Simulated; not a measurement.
# What SrMoO3 (Pm-3m) distorts into, part 2 of 2

Aim: this structure of SrMoO3 (Pm-3m) is to be tested for unstable modes, and one is followed downhill.

DFT PBEsol, scalar-relativistic, plane waves, PAW; PAW set soft_1.

So far, highest frequency on the path or at a solved wavevector (cm⁻¹): step 2 (response at finite wavevector) 714. Also lowest frequency on the path (cm⁻¹): step 2 -21.2.

### 3. The mode frozen in, largest atomic shift 0 Å

The mode followed lies at q = (-0.5, -0.5, -0.5) with frequency 21.2i cm⁻¹ and is 3-fold degenerate, the softest among the wavevectors solved. At small amplitude the distorted cell has space group no. 167 by a symmetry search on the positions. The undistorted cell that holds it gives the zero of energy on the same k mesh.

System of this step: SrMoO3. Symmetry: Pm-3m, No. 221, cubic system. Conventional cell: a = 3.951 Å, b = 3.951 Å, c = 3.951 Å, α = 90.00°, β = 90.00°, γ = 90.00°. Nearest to Sr lie 12 O at 2.79 Å. Nearest to Mo lie 6 O at 1.98 Å. O has 2 Mo at 1.98 Å and 4 Sr at 2.79 Å nearest. Farther neighbours and most contacts between anions are not listed.

Input file input.yaml:

```yaml
crystal:
  lattice:
    - [3.9505404181, 3.9505404181, 0.0]
    - [3.9505404181, 0.0, 3.9505404181]
    - [3.9505404181, 0.0, -3.9505404181]
  atoms:
    - { symbol: Sr, position: [0.5, 0.25, 0.75] }
    - { symbol: Sr, position: [0.5, 0.75, 0.25] }
    - { symbol: Mo, position: [0.0, 0.5, 0.5] }
    - { symbol: Mo, position: [0.0, 0.0, 0.0] }
    - { symbol: O, position: [0.0, 0.25, 0.25] }
    - { symbol: O, position: [0.0, 0.75, 0.75] }
    - { symbol: O, position: [0.5, 0.25, 0.25] }
    - { symbol: O, position: [0.5, 0.75, 0.75] }
    - { symbol: O, position: [0.0, 0.25, 0.75] }
    - { symbol: O, position: [0.0, 0.75, 0.25] }
kpoints:
  mp_grid: { grid: [10, 10, 10] }
hamiltonian:
  xc: pbesol
  pseudopotentials: { kind: paw, paw: { folder: soft_1 }, xc_functional: pbe }
scf:
  occupations: { method: methfessel_paxton, width: 0.2 }
output:
  forces: true
  stress: true
  eigenvalues: true
```

Command:

```bash
$ dft run input.yaml --threads 4 --pin off --max-ram 10240MiB --backend cpu --events-out ev --progress --plain --runs-dir out
```

Numbers of over 12 decimals in the logs are rounded to 6 here.

The log of the run:

```text
[...]
Crystal: 10 atoms, lattice volume = 123.310 Å³
Basis set: ecut = 420 eV, 2421 PW (Γ), exchange–correlation on 80×80×80 points (8 copies of the dense FFT grid, shifted against one another)
Bands: 52, of which v1, the nominal top of the filled ones, is band 42 counted from 1 (41 counted from 0)
Symmetry: 96 space group operations
[...]
k-points: 47 of 1000
[...]
k-point 0: bands = [... 38 lower, 10.5951, 10.5951, 12.0145, 12.0145, 12.0145, 15.8999, 15.8999, 15.8999, ... 6 higher]
  k-point 1: bands = [... 38 lower, 10.5204, 10.5623, 12.1657, 12.2100, 12.2100, 15.7837, 15.8101, 15.8101, ... 6 higher]
  k-point 2: bands = [... 38 lower, 10.3233, 10.4686, 12.5358, 12.6525, 12.6525, 15.5056, 15.5601, 15.5601, ... 6 higher]
  k-point 46: bands = [... 38 lower, 9.6744, 10.1637, 13.2234, 13.9881, 14.7928, 14.8020, 14.9042, 15.1465, ... 6 higher]
[key lines of the parts left out:]
SCF converged after 10 iterations
Free energy (F): -20154.187078 eV
Fermi energy:    14.069311 eV
P = ⅓ Tr σ = -0.0003 GPa (-0.003 kbar)
```

Elapsed: 5.2 s, on 4 threads of Arm Neoverse V2, shared host; peak memory 0.58 GiB.

Numbers from this step:

| Property | Result |
| --- | --- |
| pressure | -2.85e-4 GPa |
| energy from the undistorted cell | 0 meV/atom |

The run ends at a pressure of 0.00 GPa.

### 4. The mode frozen in, largest atomic shift 0.04 Å

The atoms are moved along the unstable eigenvector, the largest shift by 0.04 Å, with the cell fixed.

input.yaml, the sections that differ from step 3:

```yaml
crystal:
  lattice:
    - [3.9505404181, 3.9505404181, 0.0]
    - [3.9505404181, 0.0, 3.9505404181]
    - [3.9505404181, 0.0, -3.9505404181]
  atoms:
    - { symbol: Sr, position: [0.5, 0.25, 0.75] }
    - { symbol: Sr, position: [0.5, 0.75, 0.25] }
    - { symbol: Mo, position: [0.0, 0.5, 0.5] }
    - { symbol: Mo, position: [0.0, 0.0, 0.0] }
    - { symbol: O, position: [-0.0071595955, 0.25, 0.2571595955] }
    - { symbol: O, position: [0.0071595955, 0.75, 0.7428404045] }
    - { symbol: O, position: [0.5, 0.2428404045, 0.25] }
    - { symbol: O, position: [0.5, 0.7571595955, 0.75] }
    - { symbol: O, position: [-0.0071595955, 0.2571595955, 0.7571595955] }
    - { symbol: O, position: [0.0071595955, 0.7428404045, 0.2428404045] }
# kpoints, hamiltonian, scf, output: as in step 3
```

The log of the run:

```text
[...]
Crystal: 10 atoms, lattice volume = 123.310 Å³
Basis set: ecut = 420 eV, 2421 PW (Γ), exchange–correlation on 80×80×80 points (8 copies of the dense FFT grid, shifted against one another)
Bands: 52, of which v1, the nominal top of the filled ones, is band 42 counted from 1 (41 counted from 0)
Symmetry: 12 space group operations
[...]
k-points: 116 of 1000
[...]
k-point 0: bands = [... 38 lower, 10.5845, 10.5845, 12.0154, 12.0154, 12.0192, 15.8122, 15.8122, 15.8925, ... 6 higher]
  k-point 1: bands = [... 38 lower, 10.5119, 10.5523, 12.1662, 12.2098, 12.2127, 15.7577, 15.7784, 15.8010, ... 6 higher]
  k-point 2: bands = [... 38 lower, 10.3186, 10.4603, 12.5351, 12.6507, 12.6527, 15.4968, 15.5476, 15.5522, ... 6 higher]
  k-point 115: bands = [... 38 lower, 9.9607, 9.9607, 14.1525, 14.1525, 14.2255, 14.2255, 14.2255, 14.2255, ... 6 higher]
[key lines of the parts left out:]
SCF converged after 10 iterations
Free energy (F): -20154.187189 eV
Fermi energy:    14.064675 eV
P = ⅓ Tr σ = -0.0350 GPa (-0.350 kbar)
```

Elapsed: 13 s, on 4 threads; peak memory 0.79 GiB; 50 s of CPU time.

This step gave:

- pressure: -0.03497 GPa
- energy from the undistorted cell: -0.013 meV/atom

The energy, extrapolated to zero smearing, is -0.01 meV/atom against the undistorted cell.

The run ends at a pressure of -0.03 GPa, with forces up to 4.6e-4 eV/Å.

### 5. Energy along the mode, all amplitudes (two of the runs are shown above)

An imaginary frequency means negative curvature, so the energy should fall and then rise again as anharmonic terms take over.

This step gave:

```yaml
depth_at_the_lowest_point_sampled: 0.013 meV/atom
largest_atomic_shift_at_that_point: 0.04 Å
```

The energy from the parent by largest atomic shift:

| largest atomic shift (Å) | energy from the parent (meV/atom) |
| --- | --- |
| 0.0000 | 0 |
| 0.0400 | -0.013 |
| 0.0800 | 0.015 |
| 0.1400 | 0.607 |
| 0.2200 | 4.48 |

Displacement at unit largest shift by atom:

| atom | x (Å) | y (Å) | z (Å) | size |
| --- | --- | --- | --- | --- |
| Sr1 | 0.000 | 0.000 | 0.000 | 0.000 |
| Sr2 | 0.000 | 0.000 | 0.000 | 0.000 |
| Mo3 | 0.000 | 0.000 | 0.000 | 0.000 |
| Mo4 | 0.000 | 0.000 | 0.000 | 0.000 |
| O5 | 0.000 | -0.707 | -0.707 | 1.000 |
| O6 | 0.000 | 0.707 | 0.707 | 1.000 |
| O7 | -0.707 | 0.000 | -0.707 | 1.000 |
| O8 | 0.707 | 0.000 | 0.707 | 1.000 |
| O9 | 0.707 | -0.707 | 0.000 | 1.000 |
| O10 | -0.707 | 0.707 | 0.000 | 1.000 |

### 6. Summary of results

```yaml
unstable_mode_of_the_parent: q = (-0.5, -0.5, -0.5), 21i cm⁻¹
depth_at_the_lowest_point_sampled: 0.013 meV/atom
largest_atomic_shift_at_that_point: 0.04 Å
```

In words: Freezing this pattern in gains under 0.02 meV/atom on the steps tried, so a well, if there is one, is too shallow to show. Magnetic starts were tried first and their moments did not last, so the runs shown are non-magnetic; if the real compound is magnetic, its cell and modes can differ much. With no gap, or one that is small against the smearing, the frequencies hang on the k mesh and the smearing, most of all near Kohn anomalies. The PAW files were made for PBE and serve the other functionals too. A phonon run warned that its eigensolver left some bands unconverged in a pass. These are harmonic frequencies at zero temperature: anharmonic shifts, linewidths and thermal expansion are left out.

[Logs are printed without paths, hosts, clocks, repeated set-up lines and the standing remarks that a program may print on its own settings, such as how far it seeks lower states.]

[Hosts, paths, dates, database ids (printed as entryN), source tags and the programs' standing remarks are cut or masked in the printed files.]
